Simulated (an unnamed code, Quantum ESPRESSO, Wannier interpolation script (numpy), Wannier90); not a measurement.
# Spin Hall response of ZrH, part 2 of 3

How well does ZrH turn a charge current into a spin current?

Quantum ESPRESSO and Wannier90; PBE, plane waves, spinors with spin–orbit coupling; Wannier interpolation.

So far. Step 2 (Self-consistent run): The run, held to time reversal, converged; its Fermi energy lies at 12.17 eV on this program's zero.

## Step 7: Check of the interpolation

Level of this step: PBE plane-wave DFT on spinors with spin-orbit coupling, PseudoDojo norm-conserving fully relativistic potentials; Wannier interpolation (Wannier90).

Before any sum the model is held against the path.

File w.win:

```
(the same file with)
geninterp = true
```

On the command line:

```bash
$ OMP_NUM_THREADS=1 postw90.x w > geninterp.out
```

What it wrote:

```text
[excerpt: banners, tables of k-points and intermediate centres left out]
                                    SYSTEM
                                    ------
                              Lattice Vectors (Ang)
                    a_1    -1.643908   1.643908   2.504399
                    a_2     1.643908  -1.643908   2.504399
                    a_3     1.643908   1.643908  -2.504399
                   Unit Cell Volume:      27.07189  (Ang^3)
                        Reciprocal-Space Vectors (Ang^-1)
                    b_1    -0.000000   1.911051   1.254430
                    b_2     1.911051  -0.000000   1.254430
                    b_3     1.911051   1.911051  -0.000000
 *----------------------------------------------------------------------------*
 |   Site       Fractional Coordinate          Cartesian Coordinate (Ang)     |
 +----------------------------------------------------------------------------+
 | zr   1   0.00000   0.00000   0.00000   |    0.00000   0.00000   0.00000    |
 | h    1   0.75000   0.25000   0.50000   |    0.00000   1.64391   1.25220    |
 *----------------------------------------------------------------------------*
 *-------------------------------- POSTW90 -----------------------------------*
 |  Number of Wannier Functions               :                20             |
 |  Number of electrons per state             :                 1             |
 |  Scissor shift applied to conduction bands :             0.000             |
 |  Number of valence bands                   :       not defined             |
 |  Fermi energy (eV)                         :             0.000             |
 |  Output verbosity (1=low, 5=high)          :                 1             |
 |  Timing Level (1=low, 5=high)              :                 1             |
[... cut ...]
 *----------------------------------------------------------------------------*
 *----------------------------------------------------------------------------*
 *------------------------Generic Band Interpolation--------------------------*
 |  Compute Properties at given k-points      :                 T             |
 |  Calculate band gradients                  :                 F             |
 |  Write data into a single file             :                 T             |
 *----------------------------------------------------------------------------*
 *---------------------------------- K-MESH ----------------------------------*
 +----------------------------------------------------------------------------+
 |                    Distance to Nearest-Neighbour Shells                    |
 |                    ------------------------------------                    |
 |          Shell             Distance (Ang^-1)          Multiplicity         |
 |          -----             -----------------          ------------         |
 +----------------------------------------------------------------------------+
 | The b-vectors are chosen automatically                                     |
 | The following shells are used:                       1,  2                 |
 +----------------------------------------------------------------------------+
 |                        Shell   # Nearest-Neighbours                        |
 |                        -----   --------------------                        |
 |                          1               8                                 |
 |                          2               2                                 |
 +----------------------------------------------------------------------------+
 | Completeness relation is fully satisfied [Eq. (B1), PRB 56, 12847 (1997)]  |
 +----------------------------------------------------------------------------+
 |                  b_k Vectors (Ang^-1) and Weights (Ang^2)                  |
 |                  ----------------------------------------                  |
 |            No.         b_k(x)      b_k(y)      b_k(z)        w_b           |
 |            ---        --------------------------------     --------        |
 +----------------------------------------------------------------------------+
 |                           b_k Directions (Ang^-1)                          |
 |                           -----------------------                          |
 |            No.           x           y           z                         |
 |            ---        --------------------------------                     |
 +----------------------------------------------------------------------------+
 Reading restart information from file w.chk :
 written on   at 01:59:40 ... done
 *---------------------------------------------------------------------------*
 |                      Generic Band Interpolation routines                  |
 *---------------------------------------------------------------------------*
 |                                All done.                                  |
 *---------------------------------------------------------------------------*
 *===========================================================================*
 *===========================================================================*
 All done: postw90 exiting
```

Wannier model against the run's bands. The electronic bands at the labelled points (eV, zero at the Fermi level; # counts the bands kept):

| point | #1 | #2 | #3 | #4 | #5 | #6 | #7 | #8 |
| --- | --- | --- | --- | --- | --- | --- | --- | --- |
| Γ | -7.84 | -7.84 | 0.17 | 0.17 | 0.79 | 0.79 | 0.84 | 0.84 |
| halfway | -6.33 | -6.33 | -1.73 | -1.72 | 1.01 | 1.01 | 1.69 | 1.71 |
| X | -5.48 | -5.48 | -2.62 | -2.62 | 0.71 | 0.71 | 4.19 | 4.19 |
| halfway | -5.40 | -5.34 | -2.24 | -2.24 | 0.19 | 0.20 | 2.92 | 2.92 |
| P | -5.28 | -5.20 | -1.68 | -1.68 | -0.26 | -0.23 | 1.66 | 1.66 |
| halfway | -5.60 | -5.53 | -0.97 | -0.95 | -0.34 | -0.32 | 1.35 | 1.38 |
| N | -6.01 | -6.01 | -0.44 | -0.44 | 0.23 | 0.23 | 0.95 | 0.95 |
| halfway | -6.75 | -6.75 | -1.01 | -1.01 | 0.59 | 0.59 | 1.25 | 1.25 |
| Γ | -7.84 | -7.84 | 0.17 | 0.17 | 0.79 | 0.79 | 0.84 | 0.84 |
| halfway | -6.46 | -6.46 | -1.84 | -1.84 | 0.39 | 0.39 | 2.08 | 2.08 |
| M | -5.35 | -5.35 | -2.69 | -2.69 | 0.00 | 0.00 | 4.43 | 4.43 |

The same for DFT:

| point | #1 | #2 | #3 | #4 | #5 | #6 | #7 | #8 |
| --- | --- | --- | --- | --- | --- | --- | --- | --- |
| Γ | -7.84 | -7.84 | 0.17 | 0.17 | 0.79 | 0.79 | 0.84 | 0.84 |
| X | -5.48 | -5.48 | -2.62 | -2.62 | 0.71 | 0.71 | 4.19 | 4.19 |
| P | -5.29 | -5.21 | -1.70 | -1.70 | -0.26 | -0.23 | 1.70 | 1.71 |
| N | -6.01 | -6.01 | -0.44 | -0.44 | 0.23 | 0.23 | 0.95 | 0.95 |
| Γ | -7.84 | -7.84 | 0.17 | 0.17 | 0.79 | 0.79 | 0.84 | 0.84 |
| M | -5.35 | -5.35 | -2.69 | -2.69 | 0.00 | 0.00 | 4.43 | 4.43 |

Numbers from this step:

```yaml
miss_along_the_path_near_the_fermi_energy_r_m_s: 0.0055 eV
miss_along_the_path_near_the_fermi_energy_largest: 0.0275 eV
```

## Step 8: Berry-phase sums

The spin Berry curvature peaks sharply where spin–orbit coupling splits states near the Fermi energy, so the sum is repeated on finer meshes, and a temperature smooths the occupation step.

A script takes Wannier90's subspace and gauge as they are, with no iterations of its own, and reads the exact spin matrices. Pairs of states closer than 0.02 eV are damped in the spin and orbital sums (the key broadening serves the optics alone). Meshes are rounded to multiples of the Wannier mesh, and the results are averaged over the point group, which imposes its zeros and equalities. The key l_leaves_out drops the listed p shells from the orbital operator. 

File berry.in:

```
seed = w
model = wannier90
reduce_mesh = true
fermi_energy = 12.16952
temperature = 300
threads = 4
electrons = 5
meshes = 36 36 36  78 78 78  120 120 120
outer_window = 4.13 43.36
frozen_window = 4.13 15.17
l_leaves_out = 2  # p shells of the metals
broadening = 0.1
plane = -0.5 -0.0 -0.5  1 0 0  0 0 1
plane_points = 61
node_window = 0.2
node_mesh = 14
```

On the command line:

```bash
$ python berry.py berry.in
```

What it wrote:

```text
Wannier interpolation of Berry-phase quantities

 bands 42, functions 20, k-points 216 (6 6 6), neighbours 10
 states in the outer window: 36 to 40; frozen: 6 to 12
 subspace: Omega_I = 22.2164 A^2 [...]; least singular value of the projections 5.71e-02; [...]; share on the trial orbitals 0.9691
 total spread 26.8863 A^2
   n      centre (A)                     spread (A^2)
   1    0.0259    0.0084    0.9231     1.4850
   2    0.0284    0.0078    0.9232     1.4843
   3   -0.0080   -0.0282   -0.9233     1.4839
   4   -0.0083   -0.0243   -0.9233     1.4847
   5   -0.6616   -0.6533    0.0227     1.5136
   6   -0.6620   -0.6532    0.0227     1.5136
[...]
sums are averaged over 16 operations of the point group (8 with time reversal)
 Fermi level of the model for 5 electrons at 300 K: 12.1502 eV (-19 meV from the typed one)
 model ready after 6 s

 anomalous Hall conductivity at the Fermi level (S/cm)
   mesh            T = 0: yz          zx          xy    |  T: yz          zx          xy       seconds   points summed
   36   36   36          0.0         0.0         0.0  |         0.0         0.0         0.0       8.6     46656
   78   78   78          0.0         0.0         0.0  |         0.0         0.0         0.0       7.7     42336
  120  120  120          0.0         0.0         0.0  |         0.0         0.0         0.0      25.6    138456
 mesh 36 36 36: spin Hall z:xy x:yz y:zx     -55.9    -118.9    -116.1; orbital    3122.6    2332.0    2995.1; Nernst   0.000   0.000   0.000
 mesh 78 78 78: spin Hall z:xy x:yz y:zx     -56.3    -119.4    -115.6; orbital    3122.8    2331.9    2994.9; Nernst   0.000   0.000   0.000
 mesh 120 120 120: spin Hall z:xy x:yz y:zx     -56.2    -119.5    -115.6; orbital    3122.7    2331.9    2995.0; Nernst   0.000   0.000   0.000
 largest part removed by the averaging on the shifted mesh 36 36 36 (noise of model and mesh): ahc 0, shc 1, ohc 2

 at the Fermi level, T = 300 K: states below 5.000, density of states 1.446 /eV a cell
[...]
plasma energies xx yy zz (eV):    4.011    4.011    5.334
[...]
spin Hall conductivity ((hbar/e) S/cm); rows current, columns field
   x         0.0        0.0        0.0
             0.0        0.0     -119.5
             0.0      115.6        0.0
   y         0.0        0.0      119.5
             0.0        0.0        0.0
          -115.6        0.0        0.0
   z         0.0      -56.2        0.0
            56.2        0.0        0.0
             0.0        0.0        0.0
 orbital (atom-centred) Hall conductivity ((hbar/e) S/cm); rows current, columns field
   x         0.0        0.0        0.0
             0.0        0.0     2331.9
             0.0    -2995.0        0.0
   y         0.0        0.0    -2331.9
             0.0        0.0        0.0
          2995.0        0.0        0.0
   z         0.0     3122.7        0.0
         -3122.7        0.0        0.0
             0.0        0.0        0.0
 Berry curvature dipole D_ab:   0.0000  -0.0328   0.0000  -0.0328   0.0000   0.0000   0.0000   0.0000   0.0000

[...]
curvature map on 61 x 61 points: largest |Omega| x y z (A^2)       11.4       15.2        6.5

 touching points of neighbouring bands within 0.2 eV: 5 found (1 s; the search isn't exhaustive)
    k (fractional)              lower band  E-EF (eV)  Chern number
   0.0000   0.0000   0.0000        3       0.192 line or unresolved
   0.3333   0.3333  -0.3333        5      -0.068 line or unresolved
  -0.3333  -0.3333   0.3333        5      -0.068 line or unresolved
  -0.5000  -0.5000   0.5000        5       0.016 line or unresolved
  -0.4793  -0.4793   0.4791        5       0.010 line or unresolved

 done after 52 s
```

Wall time 52 s (4 threads); peak memory 0.34 GiB; 3.1 min of CPU time.

The model follows the run's bands within 1.5 eV of the Fermi energy to 5.5 meV r.m.s. and 28 meV at worst, inside the 50 and 400 meV that were set as limits.

On the meshes from coarse to fine the spin Hall component z:xy at 300 K reads -56, -56 and -56 (hbar/e) S/cm. The last step changes it by under 1 %, so at the Fermi energy the sum has settled for this model.

T = 300 K, mesh [120, 120, 120]. The spin Hall conductivity by shift of the Fermi energy, zero at the neutral filling; values in (hbar/e) S/cm:

| shift of the Fermi energy (eV) | z:xy | x:yz | y:zx |
| --- | --- | --- | --- |
| -1.50 | 74.1 | 92.6 | 48.3 |
| -1.40 | 83.5 | 99.9 | 50.8 |
| -1.30 | 88.3 | 104 | 54.9 |
| -1.20 | 89.5 | 109 | 57.9 |
| -1.10 | 85.8 | 114 | 49.3 |
| -1.00 | 85.3 | 117 | 38.3 |
| -0.90 | 118 | 118 | 31.7 |
| -0.80 | 104 | 103 | 41.6 |
| -0.65 | -33.7 | 42.7 | 49.4 |
| -0.55 | -88.6 | -37.2 | 24.8 |
| -0.45 | -128 | -101 | -20.4 |
| -0.35 | -141 | -117 | -65.3 |
| -0.25 | -126 | -118 | -91.4 |
| -0.15 | -95.1 | -116 | -106 |
| -0.05 | -64.3 | -118 | -112 |
| 0.00 | -56.2 | -120 | -116 |
| 0.05 | -54.4 | -123 | -119 |
| 0.15 | -59.9 | -138 | -138 |
| 0.25 | -74.8 | -188 | -199 |
| 0.35 | -124 | -247 | -268 |
| 0.45 | -252 | -281 | -302 |
| 0.55 | -422 | -387 | -404 |
| 0.65 | -499 | -407 | -441 |
| 0.80 | -601 | -419 | -475 |
| 0.90 | -604 | -485 | -553 |
| 1.00 | -523 | -575 | -657 |
| 1.10 | -451 | -411 | -486 |
| 1.20 | -389 | -222 | -292 |
| 1.30 | -365 | -141 | -215 |
| 1.40 | -239 | -90.6 | -161 |
| 1.50 | -78.3 | -77.5 | -142 |

The orbital current is built from atom-centred L of d and f shells and p of p-block atoms; its size, and at times its sign, hang on that choice and on the model.

T = 300 K, mesh [120, 120, 120]. Orbital Hall conductivity against shift of the Fermi energy, zero at the neutral filling; values in (hbar/e) S/cm:

| shift of the Fermi energy (eV) | z:xy | x:yz | y:zx |
| --- | --- | --- | --- |
| -1.50 | 1068 | 1081 | 1012 |
| -1.40 | 1261 | 1240 | 1175 |
| -1.30 | 1477 | 1408 | 1356 |
| -1.20 | 1698 | 1588 | 1541 |
| -1.10 | 1909 | 1780 | 1720 |
| -1.00 | 2083 | 1959 | 1869 |
| -0.90 | 2290 | 2133 | 1949 |
| -0.80 | 2702 | 2306 | 1887 |
| -0.65 | 2674 | 2397 | 1917 |
| -0.55 | 2730 | 2450 | 2125 |
| -0.45 | 2836 | 2398 | 2474 |
| -0.35 | 2915 | 2259 | 2703 |
| -0.25 | 2979 | 2184 | 2822 |
| -0.15 | 3036 | 2196 | 2890 |
| -0.05 | 3093 | 2272 | 2956 |
| 0.00 | 3123 | 2332 | 2995 |
| 0.05 | 3156 | 2401 | 3038 |
| 0.15 | 3238 | 2556 | 3142 |
| 0.25 | 3344 | 2738 | 3270 |
| 0.35 | 3470 | 2949 | 3428 |
| 0.45 | 3604 | 3141 | 3613 |
| 0.55 | 3730 | 3301 | 3761 |
| 0.65 | 3842 | 3444 | 3871 |
| 0.80 | 3922 | 3578 | 3908 |
| 0.90 | 3984 | 3633 | 3914 |
| 1.00 | 4104 | 3649 | 3865 |
| 1.10 | 4199 | 3702 | 3840 |
| 1.20 | 4152 | 3723 | 3891 |
| 1.30 | 4066 | 3707 | 3947 |
| 1.40 | 3976 | 3683 | 4000 |
| 1.50 | 3950 | 3655 | 4013 |

Sign(Ω) log10(1 + |Ω|/Å²), Ω along x of the filled states over k along [1.0, 0.0, 0.0] and k along [0.0, 0.0, 1.0].

Values, 12 rows by 16 columns, each cell a mean:
```
 0.03 -0.32 -0.53 -0.23 -0.03  0.03  0.05  0.01 -0.04 -0.09 -0.14 -0.17 -0.23 -0.04  0.41  0.23
 0.20  0.14 -0.16 -0.33 -0.33 -0.22 -0.09 -0.03 -0.05 -0.12 -0.17 -0.19  0.13  0.02 -0.23 -0.04
 0.08  0.28  0.20 -0.04 -0.25 -0.28 -0.20 -0.07  0.01 -0.01 -0.10  0.01  0.24  0.14  0.01 -0.13
 0.04  0.30  0.29  0.25  0.05 -0.27 -0.35 -0.18  0.01  0.11  0.14  0.21  0.26  0.08 -0.13 -0.14
 0.22  0.16  0.21  0.27  0.26  0.13 -0.32 -0.45 -0.26 -0.03  0.05  0.15  0.28  0.38  0.31  0.23
-0.10 -0.08 -0.01  0.11  0.20  0.12 -0.07  0.00 -0.01  0.12 -0.06 -0.04  0.07  0.15  0.14 -0.03
 0.03 -0.14 -0.15 -0.07  0.04  0.06 -0.12  0.01  0.00  0.07 -0.12 -0.20 -0.11  0.01  0.07  0.10
-0.23 -0.29 -0.38 -0.28 -0.15 -0.05  0.03  0.26  0.45  0.32 -0.13 -0.26 -0.27 -0.21 -0.16 -0.22
 0.14  0.13 -0.08 -0.26 -0.21 -0.15 -0.11 -0.01  0.18  0.35  0.27 -0.05 -0.25 -0.29 -0.30 -0.04
 0.13 -0.01 -0.14 -0.24 -0.01  0.10  0.01 -0.01  0.07  0.20  0.28  0.25  0.04 -0.20 -0.28 -0.08
 0.04  0.23 -0.02 -0.13  0.19  0.17  0.12  0.05  0.03  0.09  0.22  0.33  0.33  0.16 -0.14 -0.20
-0.23 -0.41  0.04  0.23  0.17  0.14  0.09  0.04 -0.01 -0.05 -0.03  0.03  0.23  0.53  0.32 -0.03
```
Columns: k along [1.0, 0.0, 0.0] from -0.5 to 0.5; rows upwards: k along [0.0, 0.0, 1.0] from -0.5 to 0.5.

Touching points found near the Fermi energy:

| k1 | k2 | k3 | lower band of the model | E - EF (eV) | Chern number (0: line or unresolved) |
| --- | --- | --- | --- | --- | --- |
| 0 | 0 | 0 | 3 | 0.192 | 0 |
| 0.3333 | 0.3333 | -0.3333 | 5 | -0.068 | 0 |
| -0.3333 | -0.3333 | 0.3333 | 5 | -0.068 | 0 |
| -0.5 | -0.5 | 0.5 | 5 | 0.016 | 0 |
| -0.4793 | -0.4793 | 0.4791 | 5 | 0.01 | 0 |

Lorentzian half width 0.1 eV; sound only where both levels lie in the frozen window. The interband conductivity by photon energy:

| photon energy (eV) | Re xx = Re yy (S/cm) | Re zz (S/cm) |
| --- | --- | --- |
| 0.000 | 289 | 258 |
| 0.200 | 306 | 285 |
| 0.400 | 401 | 459 |
| 0.600 | 680 | 825 |
| 0.800 | 1080 | 1287 |
| 1.000 | 1752 | 1738 |
| 1.200 | 2751 | 2333 |
| 1.400 | 3762 | 3036 |
| 1.600 | 4833 | 3872 |
| 1.800 | 5746 | 4155 |
| 2.000 | 6359 | 3904 |
| 2.200 | 7044 | 3954 |
| 2.400 | 7350 | 4051 |
| 2.600 | 6632 | 3674 |
| 2.800 | 5578 | 2960 |
| 3.000 | 4820 | 2762 |
| 3.200 | 4625 | 3218 |
| 3.400 | 4903 | 4368 |
| 3.600 | 4718 | 4166 |
| 3.800 | 4511 | 4243 |
| 4.000 | 4675 | 4542 |
| 4.200 | 5177 | 4932 |
| 4.400 | 5739 | 4521 |
| 4.600 | 6092 | 4064 |
| 4.800 | 4637 | 4205 |
| 5.000 | 3350 | 4551 |
| 5.200 | 2756 | 3902 |
| 5.400 | 2597 | 3741 |
| 5.600 | 2744 | 3902 |
| 5.800 | 3207 | 4424 |
| 6.000 | 3114 | 4330 |

(Continued in part 3 of 3.)

[Logs and program files are shortened in this print: banners, set-up blocks, solver, clock and traceback lines can be left out without a mark of their own.]

[Logs are printed without paths, hosts, clocks, repeated set-up lines and the standing remarks that a program may print on its own settings, such as how far it seeks lower states.]

[Hosts, paths, dates, database ids (printed as entryN), source tags and the programs' standing remarks are cut or masked in the printed files.]

[Where a cell is said to come from a database of computed structures, the database is the Materials Project.]

[Lattice constants of own cells that a recipe calls measured were typed without a cited source.]

[This study's Quantum ESPRESSO runs used version 7.5.]
